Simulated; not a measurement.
# AgCl (Chlorargyrite, Fm-3m): a volume series of phonon spectra, part 3 of 4

Aim: how the vibrations of AgCl (Chlorargyrite) shift with volume, and the expansion that follows.

Experimental results on record:
- volume expansion coefficient 98.7 1e-6/K near room temperature (given in “Descriptors for thermal expansion in solids”, 2017, arXiv:1701.03966)
- heat capacity C_P per formula unit 53 J/mol/K near room temperature (given in “High-Throughput Prediction of Finite-Temperature Properties using the Quasi-Harmonic Approximation”, 2016, arXiv:1603.06924)

DFT PBE, scalar-relativistic, plane waves, PAW.

So far, highest frequency (cm⁻¹): step 5 (lattice dynamics at this volume, V/V0 1) 178.

The database entry behind the starting cell differs from later determinations by our own check (an axis about 1.4 % short against later determinations), so it need not match the best structure at ambient conditions.

### 7. Lattice dynamics at this volume, V/V0 1.015

The same q-mesh and k-mesh are kept at every volume, so that much of their error can cancel in the differences.

Contents of input.yaml:

```yaml
crystal:
  lattice:
    - [0.0, 2.8197778565, 2.8197778565]
    - [2.8197778565, 0.0, 2.8197778565]
    - [2.8197778565, 2.8197778565, 0.0]
  atoms:
    - { symbol: Ag, position: [0.0, 0.0, 0.0] }
    - { symbol: Cl, position: [0.5, 0.5, 0.5] }
kpoints:
  mp_grid: { grid: [8, 8, 8] }
hamiltonian:
  xc: pbe
scf:
  occupations: { method: fixed }
output:
  eigenvalues: true
phonons:
  method: dfpt
  dielectric: true
  rigid_motions: translations
  qmesh: [4, 4, 4]
  temperatures: { t_max: 1000, t_step: 50 }
  qpath:
    path:
      - [[0.0, 0.0, 0.0], [0.5, 0.0, 0.5], [0.625, 0.25, 0.625]]
      - [[0.375, 0.375, 0.75], [0.0, 0.0, 0.0], [0.5, 0.5, 0.5], [0.5, 0.25, 0.75], [0.5, 0.0, 0.5]]
    npoints: 10
```

On the command line:

```bash
> dft run input.yaml --threads 2 --pin off --max-ram 5120MiB --backend cpu --events-out ev --progress --plain --runs-dir out
```

Numbers of over 12 decimals in the logs are rounded to 6 here.

What it wrote:

```text
[...]
Crystal: 2 atoms, lattice volume = 44.841 Å³
Basis set: ecut = 420 eV, 893 PW (Γ), exchange–correlation on 54×54×54 points (8 copies of the dense FFT grid, shifted against one another)
Bands: 17, of which v1, the nominal top of the filled ones, is band 13 counted from 1 (12 counted from 0)
Symmetry: 48 space group operations
k-points: 59 of 512 (irreducible under 8 space group operations, time reversal used)
[...]
interpolated dispersion: 63 rows × 6 modes
[...]
zero-point energy: 0.030132 eV/cell   skipped modes (ω ≤ 0): 23, of them read as no rigid motion or as one in doubt: 20 (4.400e-2 modes/cell left out, lowest -22.09 cm⁻¹)   left out of the sums: 7.40e-3 of the cell's modes: C_V's classical limit lies that fraction below 3 k_B per atom; for a crystal, a wire or a layer, F and S can be off by more, and a phonons.interpolated_qmesh denser along its periods is the remedy for the sampling
[key lines of the parts left out:]
SCF converged after 8 iterations
Free energy (F): -8670.897307 eV
Fermi energy:    7.277166 eV
```

Elapsed: 3.5 min, on 2 threads of Arm Neoverse V1, shared host; peak memory 1.1 GiB.

The lowest solved frequency is -22.1 cm⁻¹, so the cell is unstable here and gives no valid free energy. The highest zone-centre mode (no LO–TO term) moved by -7.6 % for a volume change of +1.5 %.

### 8. A cell at another volume, V/V0 0.985

Symmetry fixes every atom, so a single point at the scaled cell gives the energy and pressure of this member.

The cell differs from the one that the last finished run ended in (a 3.988 → 3.948 Å, b 3.988 → 3.948 Å, c 3.988 → 3.948 Å).

input.yaml, the sections that differ from step 7:

```yaml
crystal:
  lattice:
    - [0.0, 2.791718504, 2.791718504]
    - [2.791718504, 0.0, 2.791718504]
    - [2.791718504, 2.791718504, 0.0]
  atoms:
    - { symbol: Ag, position: [0.0, 0.0, 0.0] }
    - { symbol: Cl, position: [0.5, 0.5, 0.5] }
output:
  forces: true
  stress: true
  eigenvalues: true
  write_density: true
  write_potential: true
  elf: true
  volumetric_format: npy
# kpoints, hamiltonian, scf: as in step 7
# phonons: removed
```

What it wrote:

```text
[...]
Crystal: 2 atoms, lattice volume = 43.516 Å³
Basis set: ecut = 420 eV, 869 PW (Γ), exchange–correlation on 54×54×54 points (8 copies of the dense FFT grid, shifted against one another)
Bands: 17, of which v1, the nominal top of the filled ones, is band 13 counted from 1 (12 counted from 0)
Symmetry: 48 space group operations
[...]
k-points: 29 of 512
[...]
P = ⅓ Tr σ = 0.6567 GPa (6.567 kbar)
--- Band table (eV; the first three rows and the last of 29) ---
  k-point 0: bands = [... 9 lower, 5.4443, 5.5315, 5.5315, 5.5315, 8.6846, 18.4774, 18.4774, 18.4774]
  k-point 1: bands = [... 9 lower, 5.4565, 5.6826, 6.2623, 6.2623, 9.3843, 17.1915, 18.1679, 18.1679]
  k-point 2: bands = [... 9 lower, 5.5759, 5.8261, 6.9971, 6.9971, 10.6863, 15.5551, 16.8953, 16.8953]
  k-point 28: bands = [... 9 lower, 5.8394, 5.8589, 5.8667, 6.6344, 11.9338, 15.6291, 15.6291, 15.7418]
[key lines of the parts left out:]
SCF converged after 6 iterations
Free energy (F): -8670.897238 eV
Fermi energy:    7.767345 eV
```

Elapsed: 0.98 s, on 2 threads; peak memory 0.29 GiB; 1.8 s of CPU time.

The run ends at a pressure of 0.66 GPa.

### 9. Lattice dynamics at this volume, V/V0 0.985

Phonons at this volume give one point of F(V, T); meshes stay fixed along the series.

input.yaml, the sections that differ from step 8:

```yaml
output:
  eigenvalues: true
phonons:
  method: dfpt
  dielectric: true
  rigid_motions: translations
  qmesh: [4, 4, 4]
  temperatures: { t_max: 1000, t_step: 50 }
  qpath:
    path:
      - [[0.0, 0.0, 0.0], [0.5, 0.0, 0.5], [0.625, 0.25, 0.625]]
      - [[0.375, 0.375, 0.75], [0.0, 0.0, 0.0], [0.5, 0.5, 0.5], [0.5, 0.25, 0.75], [0.5, 0.0, 0.5]]
    npoints: 10
# crystal, kpoints, hamiltonian, scf: as in step 8
```

What it wrote:

```text
[...]
Crystal: 2 atoms, lattice volume = 43.516 Å³
Basis set: ecut = 420 eV, 869 PW (Γ), exchange–correlation on 54×54×54 points (8 copies of the dense FFT grid, shifted against one another)
Bands: 17, of which v1, the nominal top of the filled ones, is band 13 counted from 1 (12 counted from 0)
Symmetry: 48 space group operations
k-points: 59 of 512 (irreducible under 8 space group operations, time reversal used)
[...]
optical modes at Γ + LO–TO along q̂ = [0.0000, 1.0000, 0.0000]:
      ω (cm⁻¹)  modes    IR ((D/Å)²/amu)
         98.91      2             3.6374
        165.84      1             1.8187
  optical modes at Γ + LO–TO along q̂ = [0.0000, 0.0000, 1.0000]:
      ω (cm⁻¹)  modes    IR ((D/Å)²/amu)
         98.91      2             3.6374
        165.84      1             1.8187
--- Phonons (arbitrary-q DFPT): 8 irreducible q on the 4×4×4 mesh ---
[...]
interpolated dispersion: 63 rows × 6 modes
[...]
[key lines of the parts left out:]
SCF converged after 7 iterations
Free energy (F): -8670.897238 eV
Fermi energy:    7.767234 eV
```

Elapsed: 3.6 min, on 2 threads; peak memory 1.1 GiB; 7 min of CPU time.

No mode is imaginary beyond numerical noise at the solved wavevectors. The highest zone-centre mode (no LO–TO term) moved by +7.5 % for a volume change of -1.5 %.

### 10. A cell at another volume, V/V0 1.03

Symmetry fixes every atom, so a single point at the scaled cell gives the energy and pressure of this member.

The cell differs from the one that the last finished run ended in (a 3.948 → 4.007 Å, b 3.948 → 4.007 Å, c 3.948 → 4.007 Å).

input.yaml, the sections that differ from step 9:

```yaml
crystal:
  lattice:
    - [0.0, 2.8336005179, 2.8336005179]
    - [2.8336005179, 0.0, 2.8336005179]
    - [2.8336005179, 2.8336005179, 0.0]
  atoms:
    - { symbol: Ag, position: [0.0, 0.0, 0.0] }
    - { symbol: Cl, position: [0.5, 0.5, 0.5] }
output:
  forces: true
  stress: true
  eigenvalues: true
# kpoints, hamiltonian, scf: as in step 9
# phonons: removed
```

What it wrote:

```text
[...]
Crystal: 2 atoms, lattice volume = 45.504 Å³
Basis set: ecut = 420 eV, 893 PW (Γ), exchange–correlation on 54×54×54 points (8 copies of the dense FFT grid, shifted against one another)
Bands: 17, of which v1, the nominal top of the filled ones, is band 13 counted from 1 (12 counted from 0)
Symmetry: 48 space group operations
[...]
k-points: 29 of 512
[...]
P = ⅓ Tr σ = -1.1471 GPa (-11.471 kbar)
--- Band table (eV; the first three rows and the last of 29) ---
  k-point 0: bands = [... 9 lower, 4.8808, 4.9869, 4.9869, 4.9869, 7.9794, 17.7803, 17.7803, 17.7803]
  k-point 1: bands = [... 9 lower, 4.8897, 5.1033, 5.6562, 5.6562, 8.6523, 16.4942, 17.4434, 17.4434]
  k-point 2: bands = [... 9 lower, 4.9963, 5.2311, 6.3365, 6.3365, 9.9213, 14.8362, 16.1822, 16.1822]
  k-point 28: bands = [... 9 lower, 5.2423, 5.2423, 5.2559, 6.0027, 11.1523, 14.8944, 14.8944, 14.9926]
[key lines of the parts left out:]
SCF converged after 6 iterations
Free energy (F): -8670.893687 eV
Fermi energy:    7.043160 eV
```

Run time: 0.8 s. Hardware: 2 threads; peak memory 0.29 GiB; 1.4 s of CPU time.

The run ends at a pressure of -1.15 GPa.

### 11. Lattice dynamics at this volume, V/V0 1.03

Phonons at this volume give one point of F(V, T); meshes stay fixed along the series.

input.yaml, the sections that differ from step 10:

```yaml
output:
  eigenvalues: true
phonons:
  method: dfpt
  dielectric: true
  rigid_motions: translations
  qmesh: [4, 4, 4]
  temperatures: { t_max: 1000, t_step: 50 }
  qpath:
    path:
      - [[0.0, 0.0, 0.0], [0.5, 0.0, 0.5], [0.625, 0.25, 0.625]]
      - [[0.375, 0.375, 0.75], [0.0, 0.0, 0.0], [0.5, 0.5, 0.5], [0.5, 0.25, 0.75], [0.5, 0.0, 0.5]]
    npoints: 10
# crystal, kpoints, hamiltonian, scf: as in step 10
```

What it wrote:

```text
[...]
Crystal: 2 atoms, lattice volume = 45.504 Å³
Basis set: ecut = 420 eV, 893 PW (Γ), exchange–correlation on 54×54×54 points (8 copies of the dense FFT grid, shifted against one another)
Bands: 17, of which v1, the nominal top of the filled ones, is band 13 counted from 1 (12 counted from 0)
Symmetry: 48 space group operations
k-points: 59 of 512 (irreducible under 8 space group operations, time reversal used)
[...]
optical modes at Γ + LO–TO along q̂ = [0.0000, 1.0000, 0.0000]:
      ω (cm⁻¹)  modes    IR ((D/Å)²/amu)
         77.87      2             3.7284
        154.72      1             1.8642
  optical modes at Γ + LO–TO along q̂ = [0.0000, 0.0000, 1.0000]:
      ω (cm⁻¹)  modes    IR ((D/Å)²/amu)
         77.87      2             3.7284
        154.72      1             1.8642
--- Phonons (arbitrary-q DFPT): 8 irreducible q on the 4×4×4 mesh ---
[...]
interpolated dispersion: 63 rows × 6 modes
[...]
[key lines of the parts left out:]
SCF converged after 7 iterations
Free energy (F): -8670.893687 eV
Fermi energy:    7.043219 eV
```

Wall time 3.5 min (2 threads); peak memory 1.1 GiB.

LO-TO term included. The phonon branches at the labelled points (cm⁻¹):

| point | branch 1 | branch 2 | branch 3 | branch 4 | branch 5 | branch 6 |
| --- | --- | --- | --- | --- | --- | --- |
| Γ | 0 | 0 | 0 | 78 | 78 | 155 |
| halfway | 26 | 26 | 65 | 99 | 99 | 142 |
| X | 34 | 34 | 50 | 117 | 117 | 154 |
| halfway | 36 | 44 | 49 | 110 | 124 | 152 |
| U | 38 | 46 | 60 | 89 | 137 | 145 |
| jump to K | 38 | 46 | 60 | 89 | 137 | 145 |
| halfway | -26 | 31 | 47 | 70 | 103 | 155 |
| Γ | 0 | 0 | 0 | 78 | 78 | 155 |
| halfway | 17 | 17 | 61 | 61 | 65 | 162 |
| L | -34 | -34 | 48 | 48 | 89 | 170 |
| halfway | 37 | 45 | 63 | 76 | 100 | 161 |
| W | 43 | 43 | 62 | 108 | 137 | 137 |
| halfway | 37 | 48 | 49 | 113 | 123 | 149 |
| X | 34 | 34 | 50 | 117 | 117 | 154 |

The phonon branches as a text plot (rows in cm⁻¹):

```
    166 |                                   **********
    157 |**         ***        *************          **       **
    149 |  **    ***   ********                         *   ***
    140 |    ****         **                             ***
    132 |               **  *                            * **
    123 |              *     **                         *    **
    114 |        ******        *                       *     ****
    106 |       *      **       *                        ****
     97 |      *         *       *                    *
     89 |   ***           *       **           *****    *
     80 |***                 **     *****     *     **
     72 |                  **  **   **   **  *        **
     63 |      ***        *      ***       **       * * ****
     55 |    **   ***    *  *    *         * **     **      **
     46 |   *        ******* **** **      *    ******************
     38 |            ***********    *                 ***  ******
     29 |  *   ******       *   **       *         * *
     21 | * ***                   ** *     **
     12 |  *                      ***   ***  *      *
      4 |**                          ****
     -5 |                        *
    -13 |                                     *
    -22 |                    ** *                 **
    -30 |                      *               ****
         Γ           X  U|K            Γ         L        W     X
```

The lowest solved frequency is -34.4 cm⁻¹, so the cell is unstable here and gives no valid free energy. The highest zone-centre mode (no LO–TO term) moved by -15.4 % for a volume change of +3.0 %.

### 12. A cell at another volume, V/V0 0.97

Symmetry fixes every atom, so a single point at the scaled cell gives the energy and pressure of this member.

The cell differs from the one that the last finished run ended in (a 4.007 → 3.928 Å, b 4.007 → 3.928 Å, c 4.007 → 3.928 Å).

input.yaml, the sections that differ from step 11:

```yaml
crystal:
  lattice:
    - [0.0, 2.7774747944, 2.7774747944]
    - [2.7774747944, 0.0, 2.7774747944]
    - [2.7774747944, 2.7774747944, 0.0]
  atoms:
    - { symbol: Ag, position: [0.0, 0.0, 0.0] }
    - { symbol: Cl, position: [0.5, 0.5, 0.5] }
output:
  forces: true
  stress: true
  eigenvalues: true
# kpoints, hamiltonian, scf: as in step 11
# phonons: removed
```

What it wrote:

```text
[...]
Crystal: 2 atoms, lattice volume = 42.853 Å³
Basis set: ecut = 420 eV, 869 PW (Γ), exchange–correlation on 54×54×54 points (8 copies of the dense FFT grid, shifted against one another)
Bands: 17, of which v1, the nominal top of the filled ones, is band 13 counted from 1 (12 counted from 0)
Symmetry: 48 space group operations
[...]
k-points: 29 of 512
[...]
P = ⅓ Tr σ = 1.3806 GPa (13.806 kbar)
--- Band table (eV; the first three rows and the last of 29) ---
  k-point 0: bands = [... 9 lower, 5.6418, 5.7253, 5.7253, 5.7253, 8.9368, 18.7241, 18.7241, 18.7241]
  k-point 1: bands = [... 9 lower, 5.6551, 5.8867, 6.4766, 6.4766, 9.6456, 17.4370, 18.4228, 18.4228]
  k-point 2: bands = [... 9 lower, 5.7792, 6.0355, 7.2309, 7.2309, 10.9584, 15.8086, 17.1467, 17.1467]
  k-point 28: bands = [... 9 lower, 6.0495, 6.0781, 6.0814, 6.8570, 12.2106, 15.8881, 15.8881, 16.0067]
[key lines of the parts left out:]
SCF converged after 6 iterations
Free energy (F): -8670.893046 eV
Fermi energy:    8.024119 eV
```

Run time: 0.78 s. Hardware: 2 threads; peak memory 0.29 GiB; 1.4 s of CPU time.

The run ends at a pressure of 1.38 GPa.

### 13. Lattice dynamics at this volume, V/V0 0.97

Phonons at this volume give one point of F(V, T); meshes stay fixed along the series.

input.yaml, the sections that differ from step 12:

```yaml
output:
  eigenvalues: true
phonons:
  method: dfpt
  dielectric: true
  rigid_motions: translations
  qmesh: [4, 4, 4]
  temperatures: { t_max: 1000, t_step: 50 }
  qpath:
    path:
      - [[0.0, 0.0, 0.0], [0.5, 0.0, 0.5], [0.625, 0.25, 0.625]]
      - [[0.375, 0.375, 0.75], [0.0, 0.0, 0.0], [0.5, 0.5, 0.5], [0.5, 0.25, 0.75], [0.5, 0.0, 0.5]]
    npoints: 10
# crystal, kpoints, hamiltonian, scf: as in step 12
```

What it wrote:

```text
[...]
Crystal: 2 atoms, lattice volume = 42.853 Å³
Basis set: ecut = 420 eV, 869 PW (Γ), exchange–correlation on 54×54×54 points (8 copies of the dense FFT grid, shifted against one another)
Bands: 17, of which v1, the nominal top of the filled ones, is band 13 counted from 1 (12 counted from 0)
Symmetry: 48 space group operations
k-points: 59 of 512 (irreducible under 8 space group operations, time reversal used)
[...]
optical modes at Γ + LO–TO along q̂ = [0.0000, 1.0000, 0.0000]:
      ω (cm⁻¹)  modes    IR ((D/Å)²/amu)
        105.77      2             3.6047
        169.83      1             1.8023
  optical modes at Γ + LO–TO along q̂ = [0.0000, 0.0000, 1.0000]:
      ω (cm⁻¹)  modes    IR ((D/Å)²/amu)
        105.77      2             3.6047
        169.83      1             1.8023
--- Phonons (arbitrary-q DFPT): 8 irreducible q on the 4×4×4 mesh ---
[...]
interpolated dispersion: 63 rows × 6 modes
[...]
[key lines of the parts left out:]
SCF converged after 8 iterations
Free energy (F): -8670.893046 eV
Fermi energy:    8.024055 eV
```

Wall time 3.4 min (2 threads); peak memory 1.1 GiB.

(Part 3 of 4 ends here.)

[Logs are printed without paths, hosts, clocks, repeated set-up lines and the standing remarks that a program may print on its own settings, such as how far it seeks lower states.]

[Hosts, paths, dates, database ids (printed as entryN), source tags and the programs' standing remarks are cut or masked in the printed files.]

[A step with changed settings may run another functional than the one named; its input shows which.]


